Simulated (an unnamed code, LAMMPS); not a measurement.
# Liquid acetonitrile at 298 K (108 atoms): cheaper and dearer calculations compared

Aim: see how far forces, energy, pressure and gap of liquid acetonitrile at 298 K (108 atoms) move when the settings change, and what each change costs. A setting counts as converged where the r.m.s. difference of forces stays under 1 % of the r.m.s. force.

Main program and level: unnamed code; Kohn-Sham DFT, PBE+D3(BJ), PAW (set soft_2), plane waves.

This is a report of a sequence of runs, with most program output left out.

## (1) The structure

The cell holds 108 atoms: 36 C, 18 N and 54 H. Cell: a = 11.620 Å, b = 11.620 Å, c = 11.620 Å, α = 90.0°, β = 90.0°, γ = 90.0°. 18 acetonitrile placed at random, at 0.782 g/cm³; overlaps pushed apart, then 10 ps at 398 K with MMFF94 bonds, angles, torsions, charges and radii (Halgren, J. Comput. Chem. 17, 490 (1996)) in harmonic and 12-6 forms. Snapshot after 20 ps at 298 K and fixed volume. The starting density is a measured one.

Before any run, some limits are plain. The network of contacts between molecules at the start is that of the classical potential that made the cell, and needn't be the one that DFT or experiment would give. Sampling is at Γ alone, for a cell whose shortest periodic width is 12 Å.

## (2) Making the structure

A classical potential supplies the starting structure, since it reaches far longer times than DFT.

This step: classical MD, MMFF94 bonds, angles, torsions, charges and radii (Halgren, J. Comput. Chem. 17, 490 (1996)) in harmonic and 12-6 forms (LAMMPS 22 Jul 2025 - Update 4).

in.lmp

```
# liquid acetonitrile
units real
atom_style full
boundary p p p
bond_style harmonic
angle_style harmonic
dihedral_style opls
improper_style harmonic
special_bonds lj 0 0 0.5 coul 0 0 0.75
read_data data.lmp
neigh_modify delay 0 every 1 check yes one 4000
comm_modify cutoff 12.0
timestep 0.5
thermo_style custom step time temp pe press density
thermo_modify norm yes
# push overlapping molecules apart
pair_style soft 2.6
pair_coeff * * 0.0
variable a equal ramp(1,60)
fix ad all adapt 1 pair soft a * * v_a
velocity all create 398 395251 mom yes dist gaussian
fix lim all nve/limit 0.03
fix lan all langevin 398 398 50 395252 zero yes
thermo 1000
run 3000 post no
unfix ad
pair_style lj/cut/coul/long 9.0
pair_modify mix arithmetic tail yes
pair_coeff 1 1 0.0678 3.3680   # C
pair_coeff 2 2 0.0678 3.5530   # C
pair_coeff 3 3 0.0721 3.3270   # N
pair_coeff 4 4 0.0216 2.5400   # H
kspace_style pppm 1.0e-4
thermo 100
# [... 16 lines left out ...]
compute msd all msd com yes
thermo 5000
fix md all nvt temp 298 298 100
run 20000 post no
print "== T298: mean square displacement over the hold $(c_msd[4]:%.2f) A^2"
unfix md
uncompute msd
write_dump all custom T298.dump id type xs ys zs modify sort id
```

Run with:

```sh
lmp -in in.lmp -log none -nocite
```

The input also reads data.lmp (atoms, bonds and types; not printed here).

## (3) Plane-wave single point

The first run fixes the reference, at a cutoff of 420 eV.

input.yaml

```yaml
crystal:
  lattice:
    - [11.62037, 0.0, 0.0]
    - [0.0, 11.62037, 0.0]
    - [0.0, 0.0, 11.62037]
  atoms:
    - { symbol: C, position: [0.14884, 0.91177, 0.53139] }
    - { symbol: C, position: [0.2164, 0.8233, 0.5931] }
    - { symbol: "N", position: [0.26741, 0.74946, 0.63687] }
    - { symbol: H, position: [0.12372, 0.97824, 0.59585] }
    - { symbol: H, position: [0.20414, 0.94147, 0.4712] }
    - { symbol: H, position: [0.07055, 0.88054, 0.49824] }
    - { symbol: C, position: [0.37232, 0.1077, 0.77071] }
    - { symbol: C, position: [0.33143, 0.22311, 0.80408] }
    - { symbol: "N", position: [0.29448, 0.30949, 0.83487] }
    - { symbol: H, position: [0.2991, 0.06425, 0.74082] }
    - { symbol: H, position: [0.44124, 0.10557, 0.70767] }
    - { symbol: H, position: [0.39685, 0.06631, 0.85551] }
    - { symbol: C, position: [0.96125, 0.2853, 0.37176] }
    - { symbol: C, position: [0.01832, 0.36049, 0.28844] }
    - { symbol: "N", position: [0.07582, 0.41576, 0.22795] }
    - { symbol: H, position: [0.8683, 0.29044, 0.37074] }
    - { symbol: H, position: [0.97911, 0.19735, 0.33764] }
    - { symbol: H, position: [0.99302, 0.29924, 0.45495] }
    - { symbol: C, position: [0.01294, 0.20653, 0.91329] }
    - { symbol: C, position: [0.05508, 0.09266, 0.88846] }
    - { symbol: "N", position: [0.08865, 0.00015, 0.86496] }
    - { symbol: H, position: [0.96467, 0.20076, 0.99403] }
    - { symbol: H, position: [0.09169, 0.26162, 0.91705] }
    - { symbol: H, position: [0.95627, 0.23628, 0.85] }
    - { symbol: C, position: [0.18537, 0.55828, 0.948] }
    - { symbol: C, position: [0.28024, 0.60114, 0.0184] }
    - { symbol: "N", position: [0.36742, 0.6238, 0.06441] }
    - { symbol: H, position: [0.09967, 0.5972, 0.96081] }
    - { symbol: H, position: [0.20195, 0.56978, 0.8577] }
    - { symbol: H, position: [0.18635, 0.4649, 0.97308] }
    - { symbol: C, position: [0.47631, 0.37914, 0.41107] }
    - { symbol: C, position: [0.53731, 0.31462, 0.49899] }
    - { symbol: "N", position: [0.56562, 0.24334, 0.56315] }
    - { symbol: H, position: [0.4531, 0.32897, 0.33651] }
    - { symbol: H, position: [0.39597, 0.41411, 0.45175] }
    - { symbol: H, position: [0.52492, 0.45092, 0.37664] }
    - { symbol: C, position: [0.84527, 0.01407, 0.20756] }
    - { symbol: C, position: [0.7504, 0.93044, 0.19695] }
    - { symbol: "N", position: [0.68068, 0.86456, 0.17703] }
    - { symbol: H, position: [0.85628, 0.05974, 0.12644] }
    - { symbol: H, position: [0.82386, 0.07732, 0.26965] }
    - { symbol: H, position: [0.92701, 0.97904, 0.23374] }
    - { symbol: C, position: [0.65049, 0.54647, 0.09845] }
    - { symbol: C, position: [0.69037, 0.47018, 0.18766] }
    - { symbol: "N", position: [0.73239, 0.41072, 0.25825] }
    - { symbol: H, position: [0.59763, 0.4962, 0.04067] }
    - { symbol: H, position: [0.59659, 0.62312, 0.12667] }
    - { symbol: H, position: [0.71932, 0.57975, 0.0449] }
    - { symbol: C, position: [0.67696, 0.22054, 0.8422] }
    - { symbol: C, position: [0.72164, 0.3362, 0.8538] }
    - { symbol: "N", position: [0.75313, 0.43067, 0.86464] }
    - { symbol: H, position: [0.66591, 0.19831, 0.75418] }
    - { symbol: H, position: [0.7283, 0.1578, 0.89723] }
    - { symbol: H, position: [0.58606, 0.22732, 0.87429] }
    - { symbol: C, position: [0.90994, 0.6502, 0.30162] }
    - { symbol: C, position: [0.0363, 0.6801, 0.30706] }
    - { symbol: "N", position: [0.13468, 0.69786, 0.30376] }
    - { symbol: H, position: [0.88591, 0.58889, 0.37016] }
    - { symbol: H, position: [0.84788, 0.72481, 0.3007] }
    - { symbol: H, position: [0.90145, 0.59499, 0.22755] }
    - { symbol: C, position: [0.76486, 0.97043, 0.58258] }
    - { symbol: C, position: [0.83087, 0.08178, 0.5963] }
    - { symbol: "N", position: [0.88732, 0.16455, 0.60222] }
    - { symbol: H, position: [0.6738, 0.99112, 0.57602] }
    - { symbol: H, position: [0.77547, 0.92234, 0.49987] }
    - { symbol: H, position: [0.77706, 0.90457, 0.64443] }
    - { symbol: C, position: [0.34051, 0.31748, 0.12114] }
    - { symbol: C, position: [0.44558, 0.24618, 0.09879] }
    - { symbol: "N", position: [0.52862, 0.19352, 0.07897] }
    - { symbol: H, position: [0.3177, 0.36267, 0.04074] }
    - { symbol: H, position: [0.26918, 0.2583, 0.14092] }
    - { symbol: H, position: [0.36122, 0.38658, 0.18128] }
    - { symbol: C, position: [0.18614, 0.46278, 0.62758] }
    - { symbol: C, position: [0.21538, 0.34495, 0.58092] }
    - { symbol: "N", position: [0.23664, 0.24788, 0.55849] }
    - { symbol: H, position: [0.25674, 0.52272, 0.62378] }
    - { symbol: H, position: [0.12278, 0.50563, 0.57247] }
    - { symbol: H, position: [0.14786, 0.45981, 0.71025] }
    [... 24 atom lines left out ...]
    - { symbol: C, position: [0.79528, 0.45574, 0.60411] }
    - { symbol: C, position: [0.86637, 0.55712, 0.59595] }
    - { symbol: "N", position: [0.91544, 0.64644, 0.59785] }
    - { symbol: H, position: [0.71203, 0.4863, 0.64348] }
    - { symbol: H, position: [0.79192, 0.42636, 0.51313] }
    - { symbol: H, position: [0.83022, 0.38456, 0.65386] }
kpoints:
  mp_grid: { grid: [1, 1, 1] }
hamiltonian:
  xc: pbe
  dispersion: d3bj
scf:
  occupations: { method: fixed }
output:
  forces: true
  stress: true
  populations: intrinsic
  dos:
    method: { smearing: { sigma: 0.08 } }
    de: 0.1
    projected: { site_lists: { C: [C], H: [H], "N": ["N"] } }
  eigenvalues: true
  write_density: true
  write_potential: true
  volumetric_format: npy
```

Run with:

```sh
dft run input.yaml --threads 4 --pin off --max-ram 8192MiB --backend cpu --events-out ev --progress --plain --runs-dir out
```

Run time: 15 s. Hardware: 4 threads of Arm Neoverse V2, shared host; peak memory 1.5 GiB; 57 s of CPU time.

The program notes that the exchange-correlation potential is rough where the density is thin.

The run gave:

```yaml
free_energy: -16803.4394 eV
free_energy_per_atom: -155.5874 eV/atom
scf_cycles: 10
pressure: -0.2078 GPa
r_m_s_force_component: 0.9387 eV/Å
longest_force: 4.263 eV/Å
fermi_energy: -3.648 eV
spacing_of_highest_filled_and_lowest_empty_level: 5.956 eV
```

The r.m.s. force component of 0.94 eV/Å and the pressure of -0.21 GPa set the scale for the differences below.

## (4) Support functions medium

With localised support functions most steps grow linearly with size, though the diagonalisation grows faster unless the density matrix is cut; this run measures error and cost at this size.

This step: Kohn-Sham DFT, PBE+D3(BJ), PAW (set soft_2), localised support functions (medium) (unnamed code).

input.yaml, the sections that differ from step 3:

```yaml
scf:
  occupations: { method: fixed }
  eigensolver: { kind: { support_functions: { accuracy: medium } } }
  max_iter: 150
output:
  forces: true
  stress: true
  populations: true
  dos:
    method: { smearing: { sigma: 0.15 } }
    de: 0.1
    projected: { site_lists: { C: [C], H: [H], "N": ["N"] } }
  eigenvalues: true
# crystal, kpoints, hamiltonian: as in step 3
```

Run time: 1.8 min. Hardware: 4 threads; peak memory 2.3 GiB; 6.9 min of CPU time.

The program notes that the band table was not solved further than the SCF left it and it switched symmetry off.

Keys that differ from the reference: support_functions.accuracy = "medium" and scf.max_iter = 150.

Forces differ from the reference by 6.8 meV/Å r.m.s., 0.73 % of their size, within a tolerance of 1 %; the energy by -3.6 meV/atom and the pressure by -0.029 GPa. It took 1.8 min and 14 cycles; the reference's time can't be set against it, since the two runs asked for unlike analyses.

## (5) Functional r2SCAN+D3(BJ) (500 eV)

The meta-GGA r2SCAN uses the kinetic energy density as well as the density and its gradient. Besides, the parameters of the dispersion term change with the functional and the cutoff goes from 420 to 500 eV.

This step: Kohn-Sham DFT, r2SCAN+D3(BJ), PAW (set soft_2), plane waves (unnamed code).

input.yaml, the sections that differ from step 4:

```yaml
hamiltonian:
  xc: r2scan
  dispersion: d3bj
scf:
  occupations: { method: fixed }
output:
  forces: true
  stress: true
  populations: intrinsic
  dos:
    method: { smearing: { sigma: 0.15 } }
    de: 0.1
    projected: { site_lists: { C: [C], H: [H], "N": ["N"] } }
  eigenvalues: true
# crystal, kpoints: as in step 4
```

The job ended after 56 s (4 threads; peak memory 3.9 GiB).

Notices of the run: dispersion damping borrowed.

Forces differ from the reference by 313 meV/Å r.m.s., 33 % of their size; the pressure by -1.4 GPa and the gap by +0.52 eV. It took 56 s and 12 cycles; the reference's time can't be set against it, since the two runs asked for unlike analyses.

## (6) Cutoff 600 eV

The basis is enlarged, to see how much basis error the reference still holds. It goes from 420 to 600 eV.

This step: Kohn-Sham DFT, PBE+D3(BJ), PAW (set soft_2), plane waves (unnamed code).

input.yaml, the sections that differ from step 5:

```yaml
hamiltonian:
  xc: pbe
  dispersion: d3bj
output:
  forces: true
  stress: true
  populations: intrinsic
  dos:
    method: { smearing: { sigma: 0.08 } }
    de: 0.1
    projected: { site_lists: { C: [C], H: [H], "N": ["N"] } }
  eigenvalues: true
basis:
  ecutwfc: "600 eV"
# crystal, kpoints, scf: as in step 5
```

Elapsed: 23 s, on 4 threads; peak memory 2.3 GiB; 89 s of CPU time.

Forces differ from the reference by 5.2 meV/Å r.m.s., 0.56 % of their size, within a tolerance of 1 %; the energy by -3.0 meV/atom and the pressure by -0.024 GPa. It took 23 s and 10 cycles; the reference's time can't be set against it, since the two runs asked for unlike analyses.

## (7) Cutoff 500 eV

A higher cutoff tests whether the basis of the reference is converged. It goes from 420 to 500 eV.

Edit input.yaml of step 6 so:

```diff
@@ -17,3 +17,3 @@
   stress: true
-  populations: intrinsic
+  populations: true
   dos:
@@ -24,2 +24,2 @@
 basis:
-  ecutwfc: "600 eV"
+  ecutwfc: "500 eV"
```

Run time: 20 s. Hardware: 4 threads; peak memory 1.9 GiB.

Forces differ from the reference by 4.0 meV/Å r.m.s., 0.43 % of their size, within a tolerance of 1 %; the energy by -2.6 meV/atom.

## (8) The ladder side by side

Differences are against the plane-wave reference (Kohn-Sham DFT, PBE+D3(BJ), PAW (set soft_2), plane waves), whose r.m.s. force component is 0.939 eV/Å. Energies are set beside the reference only for runs with its functional, potentials and electron count. The program adds a Pulay correction for the finite basis to its stress, so pressure follows the cutoff otherwise than in a code without one. Times are for 4 threads of Arm Neoverse V2, shared host. The reference's time includes grids, which some other runs skip.

```tsv
run	Δ force, r.m.s. (meV/Å)	share of r.m.s. force (%)	Δ energy (meV/atom)	Δ pressure (GPa)	Δ gap (eV)	cycles	time	host memory (GiB)
reference	-	-	-	-	-	10	15 s	1.5
support functions medium	6.82	0.727	-3.65	-0.0294	4.0e-4	14	1.8 min	2.3
functional r2SCAN+D3(BJ) (500 eV)	313	33.3	-	-1.43	0.521	12	56 s	3.9
cutoff 600 eV	5.24	0.558	-3.03	-0.0238	2.0e-4	10	23 s	2.3
cutoff 500 eV	4.00	0.426	-2.58	-0.0161	3.0e-4	10	20 s	1.9
```

## (9) What the reference run shows

With the settings judged, the reference run is read for its physics.

Neighbours are counted within 1.34 Å (H-C), 1.85 Å (C-C), 1.62 Å (C-N).

Length of the force by element and coordination:

```tsv
element	coordination	atoms	mean length of the force (eV/Å)	spread	least	most
C	all	36	1.91	0.862	0.186	4.26
C	2	18	1.78	0.928	0.186	3.73
C	4	18	2.05	0.767	1.00	4.26
H	all	54	1.04	0.613	0.166	3.59
N	all	18	1.35	0.928	0.136	2.89
```

Intrinsic-atomic-orbital charges by element and coordination:

```tsv
element	coordination	atoms	mean charge (e)	spread	least	most
C	all	36	-0.202	0.375	-0.611	0.193
C	2	18	0.173	0.0118	0.145	0.193
C	4	18	-0.577	0.0203	-0.611	-0.549
H	all	54	0.231	0.01	0.215	0.259
N	all	18	-0.288	0.0139	-0.312	-0.260
```

Density of states as counts of states in windows of 1 eV (from the Fermi level), total and the larger projections:

```tsv
from (eV)	to (eV)	total	C p	N p	H s	N s	C s
-16	-15	23.1	3.1	2.5	0.3	9.6	7.2
-15	-14	12.9	1.7	1.4	0.2	5.4	4.1
-14	-13	0.0	0.0	0.0	0.0	0.0	0.0
-13	-12	1.3	0.3	0.0	0.3	0.1	0.6
-12	-11	32.7	7.6	0.0	7.8	1.1	15.7
-11	-10	2.0	0.4	0.0	0.5	0.1	1.0
-10	-6	0.0	0.0	0.0	0.0	0.0	0.0
-6	-5	22.0	13.0	0.4	3.8	0.8	3.7
-5	-4	21.6	13.1	0.6	4.4	0.5	2.5
-4	-3	61.2	40.3	2.8	16.3	0.1	0.3
-3	-2	3.1	2.1	0.2	0.9	0.0	0.0
-2	-1	34.2	4.3	20.5	0.6	8.0	0.2
-1	0	72.4	26.8	37.7	5.5	1.7	0.1
0	1	1.4	0.5	0.7	0.1	0.0	0.0
1	5	0.0	0.0	0.0	0.0	0.0	0.0
```

The curve was stored every 0.100 eV, coarse against its broadening of 0.08 eV, so these counts are rough.

With fixed occupations the program's Fermi level is the highest filled level; weight inside the gap is the broadening of levels at its edges.

The levels nearest the highest filled one (over half full), pooled over k-points and spins:

```tsv
level less the highest filled one (eV)	occupation
-0.260	2
-0.208	2
-0.133	2
-0.0999	2
-0.0719	2
0	2
5.96	0
6.31	0
6.37	0
6.41	0
6.54	0
6.56	0
```

(Part 1 of 2 ends here.)

[Logs are printed without paths, hosts, clocks, repeated set-up lines and the standing remarks that a program may print on its own settings, such as how far it seeks lower states.]

[Hosts, paths, dates, database ids (printed as entryN), source tags and the programs' standing remarks are cut or masked in the printed files.]

[The MMFF94 radii named for the starting cell were scaled by 0.96; in molecules described by MMFF94, hydrogen bound to N, O or S took a small fixed 12-6 site in their place.]
